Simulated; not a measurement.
# From LDA to G0W0: SnS2 (P6_3mc), part 2 of 2

Aim: the quasiparticle gap of SnS2 (P6_3mc), starting from LDA.

LDA, then G0W0 on it, plane waves, PAW. Known limits of the many-body steps: finite bands, screening cutoff and k mesh; no spin-orbit coupling in G0W0.

So far. Step 2 (Relaxation): The program's warnings for this run: band table not solved further. Step 3 (Bands along the symmetry lines): Over mesh and path the gap is 0.839 eV, from k = (0.033, 0.033, 0.000) to k = (0.500, 0.000, 0.000). The least direct gap found is 1.248 eV, at k = (0.500, 0.000, 0.000). The relaxed cell has a = 3.633, c = 11.430 Å (conventional setting).

In doubt: masses and optical values from hybrid runs of this build are listed as unsure (in some of the runs), which bears on the screening that GW takes from such a start.

### 4. One-shot GW

G0W0 replaces the xc potential by a self-energy built once from the orbitals of the start. Levels are corrected in the window of bands that the input names, at points of the mesh.

This step: G0W0 on LDA, plane waves, PAW.

File input.yaml:

```yaml
crystal:
  lattice:
    - [3.6329521129, 0.0, 0.0]
    - [-1.8164760564, 3.1462288205, 0.0]
    - [0.0, 0.0, 11.4301507373]
  atoms:
    - { symbol: Sn, position: [0.3333333333, 0.6666666667, 0.6251043855] }
    - { symbol: Sn, position: [0.6666666667, 0.3333333333, 0.1251043855] }
    - { symbol: S, position: [0.6666666667, 0.3333333333, 0.7532371345] }
    - { symbol: S, position: [0.3333333333, 0.6666666667, 0.2532371345] }
    - { symbol: S, position: [0.0, 0.0, -0.00333952] }
    - { symbol: S, position: [0.0, 0.0, 0.49666048] }
kpoints:
  mp_grid: { grid: [6, 6, 2] }
hamiltonian:
  xc: lda
scf:
  occupations: { method: fixed }
gw:
  n_empty_bands: 839
  ecut_chi: 200.0
  qp_bands: [v2, c2]
  qp_kpoints: band_edges
  screening: { model: contour_deformation }
```

On the command line:

```console
$ dft run input.yaml --threads 3 --pin off --max-ram 92160MiB --backend cuda --events-out ev --progress --plain --runs-dir out --devices 1 --max-vram 13GiB
```

Numbers of over 12 decimals in the logs are rounded to 6 here.

What it wrote:

```text
GPUs: using 1 of 1 available (devices: 1).
[...]
GPU FFT provider: cuFFT
GPU libraries: cuBLAS 13.8.2, cuFFT 12.4.0, cuSOLVER 12.3.4
Crystal: 6 atoms, lattice volume = 130.648 Å³
Basis set: ecut = 420 eV, 2499 PW (Γ)
Bands: 32, of which v1, the nominal top of the filled ones, is band 26 counted from 1 (25 counted from 0)
Symmetry: 12 space group operations
[...]
k-points: 14 of 72
[...]
GPU buffer pool allocated for 50000 grid points (all kernels)
[...]
SCF iter   1: F=—  HF=-15239.608935 eV  |F-HF|=—  |Δ(HF+E_count)|=         —  Δρ=7.91e-3  dr2=8.35e-2  ethr=1.77e-3  ⟨swp⟩=4.1  Hψ=1650  notcnv=0  defer=56
[...]
SCF iter   7: F=-15239.583580 eV  HF=-15239.583580 eV  |F-HF|=3.87e-8  |Δ(HF+E_count)|=   9.74e-9  Δρ=4.50e-6  dr2=5.25e-8  ethr=1.92e-10  ⟨swp⟩=9.4  Hψ=1724  notcnv=0
SCF 1 converged in 7 iterations: F = -15239.583580 eV  dr2 = 5.25e-8
[...]
NSCF: frozen V_eff on 14 k-points, pencils in batches of 32, up to order 128
the band table was solved once the SCF had ended and its energy, with any forces and stress, was formed, with the checks that follow a solve (1822 applications of the Hamiltonian). They found nothing against the state; the energy, forces and stress were not computed again (output.eigenvalues in the input reference)
[...]
G₀W₀ screening: q 1/14
[... further progress lines ...]
SCF converged after 7 iterations
Free energy (F): -15239.583580 eV
[...]
Internal energy: -15239.583580 eV  (E = F + TS)
E sigma→0 (E₀):  -15239.583580 eV
Fermi energy:    6.978454 eV
[...]
--- Band table (eV; the first three rows and the last of 14) ---
  k-point 0: bands = [... 22 lower, 6.4243, 6.6213, 6.6213, 6.9785, 8.5697, 9.9365, 10.2209, 10.4249, ... 2 higher]
  k-point 1: bands = [... 22 lower, 6.5408, 6.5408, 6.5408, 6.5408, 9.4229, 9.4229, 10.3139, 10.3139, ... 2 higher]
  k-point 2: bands = [... 22 lower, 5.6658, 6.4506, 6.7610, 6.9382, 9.4693, 9.6820, 11.1318, 11.4145, ... 2 higher]
  k-point 13: bands = [... 22 lower, 5.9191, 5.9191, 5.9245, 5.9245, 9.1825, 9.1825, 12.7071, 12.7071, ... 2 higher]
--- G₀W₀: contour deformation, 7 samples at zero and on the imaginary axis and 1 off it, 72 q-points, 839 empty bands' worth ---
  eigenvalues of the whole cell's RPA ε∞ on this k-mesh (on a slab, of 1 + 4πα/V) = 7.8669, 9.5321, 9.5321; static W/v taken at q = 0 is 0.110585
  bands read: the sum over 865 bands ends inside a degenerate multiplet in 7 slots, whose members it reads at an even weight; the widest, k=1: bands 865 to 866 (counted from 1) at 1/2 each
  gw.qp_kpoints: band_edges: 11 of 14 stored k-points solved, in 1 pass; an edge of the gap read off the rows below is read off those points alone
    valence top: of the k-points left out ik 11 came nearest to being solved in a further pass, in band 26 (counted from 1, as in the quasiparticle table): it holds the edge there only if its correction is more favourable than any solved in that band by at least 0.510 eV; those differ by 0.070 eV
    conduction bottom: of the k-points left out ik 10 came nearest to being solved in a further pass, in band 27 (counted from 1, as in the quasiparticle table): it holds the edge there only if its correction is more favourable than any solved in that band by at least 1.010 eV; those differ by 0.092 eV
    ik  band        ε_KS         Σx   Σc(E_QP)       V_xc       Z   E_QP_lin       E_QP  E_QP is
     0    25      6.6213   -18.3970     1.6183   -16.2759  0.7343     6.1130     6.1186  root
     0    26      6.9785   -18.5136     1.8384   -16.1024  0.7343     6.3989     6.4057  root
     0    27      8.5697   -12.0572    -3.8254   -16.2544  0.7771     8.9430     8.9415  root
     0    28      9.9365   -12.1754    -4.2222   -16.7802  0.7552    10.3222    10.3190  root
     1    25      6.5408   -18.3576     1.6573   -16.1973  0.7332     6.0320     6.0378  root
     1    26      6.5408   -18.3576     1.6573   -16.1973  0.7332     6.0320     6.0378  root
     1    27      9.4229   -12.5015    -3.8821   -16.7211  0.7637     9.7623     9.7605  root
     1    28      9.4229   -12.5015    -3.8821   -16.7211  0.7637     9.7623     9.7605  root
     2    25      6.7610   -18.3870     1.6001   -16.2762  0.7357     6.2451     6.2504  root
     2    26      6.9382   -18.4089     1.8227   -16.0191  0.7340     6.3643     6.3711  root
     2    27      9.4693   -11.6711    -4.0666   -16.1189  0.7572     9.8533     9.8505  root
     2    28      9.6820   -11.9165    -4.1319   -16.4219  0.7516    10.0586    10.0555  root
     3    25      6.6178   -18.2930     1.6661   -16.1156  0.7337     6.1009     6.1066  root
     3    26      6.6178   -18.2930     1.6661   -16.1156  0.7337     6.1009     6.1066  root
     3    27      9.5847   -11.7456    -4.0975   -16.2200  0.7544     9.9645     9.9617  root
     3    28      9.5847   -11.7456    -4.0975   -16.2200  0.7544     9.9645     9.9617  root
     4    25      6.6376   -18.1429     1.8600   -15.7244  0.7316     6.0717     6.0792  root
     4    26      6.6610   -18.3773     1.6592   -16.1956  0.7344     6.1328     6.1386  root
     4    27      8.3654   -10.8665    -3.6775   -14.8804  0.7690     8.7032     8.7018  root
     4    28      8.8663   -10.6375    -3.9303   -14.9181  0.7654     9.2187     9.2167  root
     5    25      6.4455   -18.2099     1.7544   -15.9339  0.7311     5.9173     5.9238  root
     5    26      6.4455   -18.2099     1.7544   -15.9339  0.7311     5.9173     5.9238  root
     5    27      8.6753   -10.9459    -3.8026   -15.0872  0.7652     9.0157     9.0140  root
     5    28      8.6753   -10.9459    -3.8026   -15.0872  0.7652     9.0157     9.0140  root
     6    25      6.5033   -18.2342     1.9281   -15.7395  0.7298     5.9285     5.9367  root
     6    26      6.5786   -18.3806     1.6973   -16.1552  0.7334     6.0443     6.0505  root
     6    27      7.8252   -10.5812    -3.5198   -14.4144  0.7725     8.1396     8.1386  root
     6    28      8.3435   -10.7288    -3.7479   -14.8108  0.7690     8.6790     8.6776  root
     7    25      6.3382   -18.1910     1.8043   -15.8606  0.7293     5.8050     5.8122  root
     7    26      6.3382   -18.1910     1.8043   -15.8606  0.7293     5.8050     5.8122  root
     7    27      8.2847   -11.2114    -3.5593   -15.0600  0.7661     8.5750     8.5740  root
     7    28      8.2847   -11.2114    -3.5593   -15.0600  0.7661     8.5750     8.5740  root
     8    25      6.0883   -17.8055     1.8878   -15.4009  0.7245     5.5637     5.5716  root
     8    26      6.7973   -18.2898     1.8330   -15.8963  0.7327     6.2299     6.2369  root
     8    27      9.2725   -11.7192    -3.9569   -16.0433  0.7541     9.6422     9.6397  root
     8    28      9.6967   -11.8531    -4.1946   -16.4198  0.7440    10.0722    10.0688  root
     9    25      6.6767   -18.3068     1.8226   -15.9310  0.7322     6.1166     6.1236  root
     9    26      6.6767   -18.3068     1.8226   -15.9310  0.7322     6.1166     6.1236  root
     9    27      9.4937   -11.8177    -4.0811   -16.2694  0.7489     9.8673     9.8643  root
     9    28      9.4937   -11.8177    -4.0811   -16.2694  0.7489     9.8673     9.8643  root
    12    25      5.7740   -17.4591     2.1231   -14.8118  0.7151     5.2398     5.2499  root
    12    26      6.5831   -18.2943     1.8533   -15.8838  0.7306     6.0186     6.0260  root
    12    27      9.3950   -11.6289    -4.0408   -16.0236  0.7477     9.7514     9.7488  root
    12    28      9.3950   -11.6289    -4.0408   -16.0236  0.7477     9.7514     9.7488  root
```

The job ended after 1.8 min (1 × NVIDIA H100 80GB HBM3 (shared by 6 runs) with 3 threads of AMD EPYC 7R13 (Zen 3), shared host; peak memory 3.2 GiB; 3.1 min of CPU time).

Numbers from this step:

| Property | Result |
| --- | --- |
| bands summed | 865 |
| RPA ε∞ on this mesh (eigenvalues) | 7.867, 9.532, 9.532 |
| plane waves in the screening matrix | 837 |
| q-points in the mesh | 72 |
| G0W0 gap over the corrected points | 1.733 eV |
| k of the valence top | 0, 0, 0 |
| k of the conduction bottom | 0, -0.5, 0 |
| starting gap on the mesh | 0.8468 eV |
| Z at the valence top | 0.7343 |
| Z at the conduction bottom | 0.7725 |
| least direct G0W0 gap over the corrected points | 2.088 eV |

Over 11 of 14 irreducible mesh points the G0W0 gap is 1.733 eV, from k = Γ to k = (0.000, -0.500, 0.000). The LDA gap of this run on the mesh is 0.847 eV. The two states that bound the G0W0 gap lie that far apart at the start, so the correction of the gap is 1.733 − 0.847 = +0.886 eV. The start of this run differs from the step before in mesh (12×12×2 and 6×6×2).

Labels follow the order of the start: v1 is the top filled band, c1 the lowest empty one; levels that stay degenerate share a row, the window can cut a multiplet, doubted levels are not marked in this list, bands outside the window were not corrected, and the list may be a part of the corrected levels. Levels before and after the correction, in eV, zero at the valence-band top of each column:

|  | conduction bottom | valence top |
| --- | --- | --- |
| Kohn-Sham | 0.85 | 0.00 |
| G0W0 | 1.73 | 0.00 |

|  | level | occupation | energy (eV) |
| --- | --- | --- | --- |
| Kohn-Sham | Γ v2 | 2 | -0.357 |
| Kohn-Sham | Γ v1 | 2 | 0.000 |
| Kohn-Sham | Γ c1 | 0 | 1.591 |
| Kohn-Sham | Γ c2 | 0 | 2.958 |
| Kohn-Sham | (0 -0.5 0) v2 | 2 | -0.475 |
| Kohn-Sham | (0 -0.5 0) v1 | 2 | -0.400 |
| Kohn-Sham | (0 -0.5 0) c1 | 0 | 0.847 |
| Kohn-Sham | (0 -0.5 0) c2 | 0 | 1.365 |
| G0W0 | Γ v2 | 2 | -0.287 |
| G0W0 | Γ v1 | 2 | 0.000 |
| G0W0 | Γ c1 | 0 | 2.536 |
| G0W0 | Γ c2 | 0 | 3.913 |
| G0W0 | (0 -0.5 0) v2 | 2 | -0.469 |
| G0W0 | (0 -0.5 0) v1 | 2 | -0.355 |
| G0W0 | (0 -0.5 0) c1 | 0 | 1.733 |
| G0W0 | (0 -0.5 0) c2 | 0 | 2.272 |

The parts of the quasiparticle energy for the two states that bound the G0W0 gap, in eV on the run's own scale (QP = start + Σx + Σc − Vxc, with Σc at the quasiparticle energy):

| edge | k | band | start | Σx | Σc | Vxc | Z | QP |
| --- | --- | --- | --- | --- | --- | --- | --- | --- |
| valence top | Γ | 26 | 6.979 | −18.514 | 1.838 | −16.102 | 0.734 | 6.406 |
| conduction bottom | (0.000, -0.500, 0.000) | 27 | 7.825 | −10.581 | −3.520 | −14.414 | 0.772 | 8.139 |

### 5. Spin-orbit coupling in LDA

This run has two-component orbitals with spin-orbit coupling.

This step: DFT, LDA with spin-orbit coupling, plane waves, PAW.

input.yaml, the sections that differ from step 4:

```yaml
kpoints:
  mp_grid: { grid: [12, 12, 2] }
  band_path:
    path:
      - [0.0, 0.0, 0.0]
      - [0.5, 0.0, 0.0]
      - [0.33333333, 0.33333333, 0.0]
      - [0.0, 0.0, 0.5]
      - [0.5, 0.0, 0.5]
      - [0.33333333, 0.33333333, 0.5]
      - [0.033333333, 0.033333333, 0.0]
    npoints: 1
scf:
  occupations: { method: fermi_dirac, width: 0.02 }
  n_extra_bands: 12
magnetization:
  noncollinear: true
  spin_orbit: true
output:
  eigenvalues: true
# crystal, hamiltonian: as in step 4
# gw: removed
```

What it wrote:

```text
[...]
GPUs: using 1 of 1 available (devices: 1).
[...]
non-collinear run that drives no moment, with spin-orbit: no starting moment large enough to seed its density (crystal.atoms[].spin), no starting occupations that ask for one, no magnetisation constraint and no magnetic field, so the semilocal B_xc is pinned to zero
[...]
GPU FFT provider: cuFFT
GPU libraries: cuBLAS 13.8.2, cuFFT 12.4.0, cuSOLVER 12.3.4
Crystal: 6 atoms, lattice volume = 130.648 Å³
Basis set: ecut = 420 eV, 2499 PW (Γ)
Bands: 64, of which v1, the nominal top of the filled ones, is band 52 counted from 1 (51 counted from 0)
Symmetry: 12 space group operations + 12 with time reversal
[...]
k-points: 38 of 288
Projection manifold: j_resolved (fully-relativistic pseudo-atomic orbitals)
[...]
GPU buffer pool allocated for 50000 grid points (all kernels)
[...]
SCF iter   1: F=—  HF=-15244.261561 eV  |F-HF|=—  |Δ(HF+E_count)|=         —  Δρ=3.31e-2  dr2=1.75e0  dr2_m=0.00e0 (ungated)  ethr=3.10e-3  |M|=0.00e0 ∫|m|=0.00e0 μB  |m|>n=0.0e0 m-floor=0.0e0 τ_xc=0.0e0  β_m=0.30  ⟨swp⟩=7.3  Hψ=11803  notcnv=0  defer=1
[...]
spin=Noncollinear: Resta preconditioning applied to the charge; magnetization (m_x, m_y, m_z) channels mix plain (no charge-response kernel on spin).
SCF iter   2: F=—  HF=-15243.944655 eV  |F-HF|=—  |Δ(HF+E_count)|=   3.17e-1  Δρ=2.30e-2  dr2=7.59e-1  dr2_m=0.00e0 (ungated)  ethr=3.10e-3  |M|=0.00e0 ∫|m|=0.00e0 μB  |m|>n=0.0e0 m-floor=0.0e0 τ_xc=0.0e0  β_m=0.61  ⟨swp⟩=1.1  Hψ=2828  notcnv=0  defer=37
[...]
SCF iter   8: F=-15243.716387 eV  HF=-15243.716387 eV  |F-HF|=1.81e-8  |Δ(HF+E_count)|=   3.90e-7  Δρ=5.02e-6  dr2=4.03e-8  dr2_m=0.00e0 (ungated)  ethr=1.92e-10  |M|=0.00e0 ∫|m|=0.00e0 μB  |m|>n=0.0e0 m-floor=0.0e0 τ_xc=0.0e0  ⟨swp⟩=9.8  Hψ=9459  notcnv=0
SCF 1 converged in 8 iterations: F = -15243.716387 eV  dr2 = 4.03e-8
[...]
SCF converged after 8 iterations
Magnetization: |M| = 0.0000 μB,  M = (+0.0000, +0.0000, +0.0000) μB
Absolute magnetization: 0.0000 μB (∫|m|)
  site 0: m = (+0.0000, +0.0000, +0.0000) μB, |m| = 0.0000 μB  (R = 1.06 Å)
  site 1: m = (+0.0000, +0.0000, +0.0000) μB, |m| = 0.0000 μB  (R = 1.06 Å)
  site 2: m = (+0.0000, +0.0000, +0.0000) μB, |m| = 0.0000 μB  (R = 1.06 Å)
  site 3: m = (+0.0000, +0.0000, +0.0000) μB, |m| = 0.0000 μB  (R = 1.06 Å)
  site 4: m = (+0.0000, +0.0000, +0.0000) μB, |m| = 0.0000 μB  (R = 1.06 Å)
  site 5: m = (+0.0000, +0.0000, +0.0000) μB, |m| = 0.0000 μB  (R = 1.06 Å)
Free energy (F): -15243.716387 eV
[...]
Internal energy: -15243.716387 eV  (E = F + TS)
E sigma→0 (E₀):  -15243.716387 eV
Fermi energy:    7.419180 eV
[...]
--- Band table (eV; the first three rows and the last of 38) ---
  k-point 0: bands = [... 48 lower, 6.6406, 6.6406, 6.9805, 6.9805, 8.5717, 8.5717, 9.9384, 9.9384, ... 8 higher]
  k-point 1: bands = [... 48 lower, 6.5628, 6.5628, 6.5628, 6.5628, 9.4236, 9.4236, 9.4236, 9.4236, ... 8 higher]
  k-point 2: bands = [... 48 lower, 6.7009, 6.7011, 6.9846, 6.9876, 9.0756, 9.0774, 9.8964, 9.9053, ... 8 higher]
  k-point 37: bands = [... 48 lower, 5.9251, 5.9251, 5.9277, 5.9277, 9.1769, 9.1769, 9.1870, 9.1870, ... 8 higher]
```

The job ended after 9.1 s (1 × NVIDIA H100 80GB HBM3 (shared by 6 runs) with 3 threads; peak memory 0.94 GiB).

This step gave:

| Property | Result |
| --- | --- |
| gap | 0.8380 eV |
| valence top at | k = (0.033, 0.033, 0.000) |
| conduction bottom at | M |
| least direct gap | 1.247 eV |

Over mesh and listed points the gap is 0.838 eV, from k = (0.033, 0.033, 0.000) to k = (0.500, 0.000, 0.000). The least direct gap found is 1.247 eV, at k = (0.500, 0.000, 0.000). LDA+SOC against LDA: 0.838 − 0.839 = −0.001 eV, with the same mesh, set of files (read in its fully relativistic form for the spin-orbit run) and cutoff, and both edges at the same k points. The spin-orbit run sees mesh and listed points alone, so its gap is an upper bound: the coupling can move an edge off these points, the more so as this crystal has no centre of inversion, and the change over the zone, its sign included where it is small, is not known.

### 6. Side by side

Each gap is the least one over the points named; times are wall times on shared hosts, not benchmarks. A G0W0 time includes the run's own self-consistent start. Runs with listed points see these and the mesh alone, so an edge that moves elsewhere is missed. Rows marked * are further runs, not shown as steps, whose inputs differ from the G0W0 step on the same start in the columns given; solver thresholds can differ too. Symmetry makes (0.500, 0.000, 0.000) and (0.000, -0.500, 0.000) one point.

| level | mesh | files, cutoff | bands summed, screening | points | gap (eV) | valence top | conduction bottom | least direct gap (eV) | time |
| --- | --- | --- | --- | --- | --- | --- | --- | --- | --- |
| LDA | 12×12×2 | soft_2 PAW, 420 eV | - | mesh and path | 0.839 | (0.033, 0.033, 0.000) | (0.500, 0.000, 0.000) | 1.248 | 7.4 s |
| LDA+SOC | 12×12×2 | soft_2 PAW, 420 eV | - | mesh and listed points | 0.838 | (0.033, 0.033, 0.000) | (0.500, 0.000, 0.000) | 1.247 | 9.1 s |
| G0W0@LDA* | 6×6×2 | soft_2 PAW, 420 eV | 163, 60 eV | 11 of 14 irreducible mesh points | 1.662 | Γ | (0.000, -0.500, 0.000) | 2.054 | 16 s |
| G0W0@LDA* | 6×6×2 | soft_2 PAW, 420 eV | 415, 120 eV | 11 of 14 irreducible mesh points | 1.721 | Γ | (0.000, -0.500, 0.000) | 2.086 | 31 s |
| G0W0@LDA | 6×6×2 | soft_2 PAW, 420 eV | 865, 200 eV | 11 of 14 irreducible mesh points | 1.733 | Γ | (0.000, -0.500, 0.000) | 2.088 | 1.8 min |
| G0W0@LDA* | 6×6×2 | soft_2 PAW, 420 eV | 415, 120 eV, plasmon pole | 11 of 14 irreducible mesh points | 1.746 | Γ | (0.000, -0.500, 0.000) | 2.123 | 39 s |

### 7. Results

```json
{
 "LDA gap over mesh and path": "0.839 eV, from k = (0.033, 0.033, 0.000) to k = (0.500, 0.000, 0.000)",
 "G0W0@LDA gap over 11 of 14 irreducible mesh points": "1.733 eV, from k = Γ to k = (0.000, -0.500, 0.000)",
 "LDA+SOC gap over mesh and listed points": "0.838 eV",
 "estimated limit in bands and cutoff, on this mesh": "1.744 eV",
 "GW settings": "6×6×2 mesh, 839 empty bands, screening to 200 eV",
 "known limits": "finite bands, screening cutoff and k mesh; no spin-orbit coupling in G0W0"
}
```

In words: Over 11 of 14 irreducible mesh points the G0W0 gap is 1.733 eV, from k = Γ to k = (0.000, -0.500, 0.000). The LDA gap of this run on the mesh is 0.847 eV. The two states that bound the G0W0 gap lie that far apart at the start, so the correction of the gap is 1.733 − 0.847 = +0.886 eV. The valence state moves by 6.406 − 6.979 = −0.573 eV and the conduction state by 8.139 − 7.825 = +0.314 eV, on the run's own scale; with 163 bands the edge states move by +0.007 and +0.823 eV, so the split between the edges depends on the bands and cutoff. Over mesh and path, LDA puts the valence top at k = (0.033, 0.033, 0.000), where no G0W0 correction was computed. The G0W0 gap over the whole zone is therefore not known from this run; at its settings it can only be equal to or under the 1.733 eV found, and no correction is carried over from another point. For the start itself the gap is 0.839 eV over mesh and path and 0.847 eV on the mesh of the G0W0 run, in runs that differ in mesh (12×12×2 and 6×6×2). From 163 bands and 60 eV to 865 bands and 200 eV the gap moves by 1.733 − 1.662 = +0.071 eV (rung by rung 1.662, 1.721, 1.733 eV); bands and screening cutoff rise together, so their parts are not told apart. A line in one over the bands through the two highest rungs gives 1.733 + (1.733 − 1.721) × 415 / (865 − 415) = 1.744 eV, and through the pair below 1.721 + (1.721 − 1.662) × 163 / (415 − 163) = 1.759 eV. The two agree within 0.03 eV and the same two states bound the gap in each rung, so 1.744 eV is taken as an estimate of the limit on this mesh. With the plasmon pole model in place of the contour deformation model and all else as in the G0W0@LDA row with 415 bands, the gap differs by 1.746 − 1.721 = +0.025 eV. G0W0 on other starts in this series, not shown as steps and not all at these settings: 2.215 eV on HSE06 (6×6×2, soft_2 PAW, 415 bands, 120 eV) and 2.390 eV on PBE0 (6×6×2, soft_2 PAW, 415 bands, 120 eV). LDA+SOC against LDA: 0.838 − 0.839 = −0.001 eV, with the same mesh, set of files (read in its fully relativistic form for the spin-orbit run) and cutoff, and both edges at the same k points. The spin-orbit run sees mesh and listed points alone, so its gap is an upper bound: the coupling can move an edge off these points, the more so as this crystal has no centre of inversion, and the change over the zone, its sign included where it is small, is not known. What spin-orbit coupling does to the G0W0 levels was not computed, so no sum with the G0W0 gap is formed. The G0W0 runs are scalar-relativistic. No pair of G0W0 runs that differ in the mesh alone is shown (6×6×2 is a supercell whose nearest images lie 22 Å apart), so the error from the mesh is not known here. G0W0@LDA runs of this series with other atomic data on the same mesh, not shown as steps, give 1.729 eV (hard PAW, 640 eV, 423 bands, screening to 120 eV; the table's row with the same empty bands and screening cutoff has 1.721 eV); where bands and cutoffs differ too, the part of the files is not isolated.

[Paths, hosts, dates, memory and timing lines, banners, echoed tables and standing remarks are left out of the program output.]

[Logs are printed without paths, hosts, clocks, repeated set-up lines and the standing remarks that a program may print on its own settings, such as how far it seeks lower states.]

[Runs of the session that timed out or met a known fault of the program may be left out.]

[Cells called generated may have been cut or substituted from an entry of the Crystallography Open Database or the Materials Project.]

[Hosts, paths, dates, database ids (printed as entryN), source tags and the programs' standing remarks are cut or masked in the printed files.]

[Where an RPA ε∞ is given, it is that of the G0W0 mesh and is not shown converged in it. Names of k-points follow the symmetry that the program found, which can be lower than the space group named. Band edges on a path are those of the sampled points; other points can move an edge, and change direct to indirect where valleys lie close.]

[Hybrid gaps are those of their k-mesh and are not shown converged in it.]
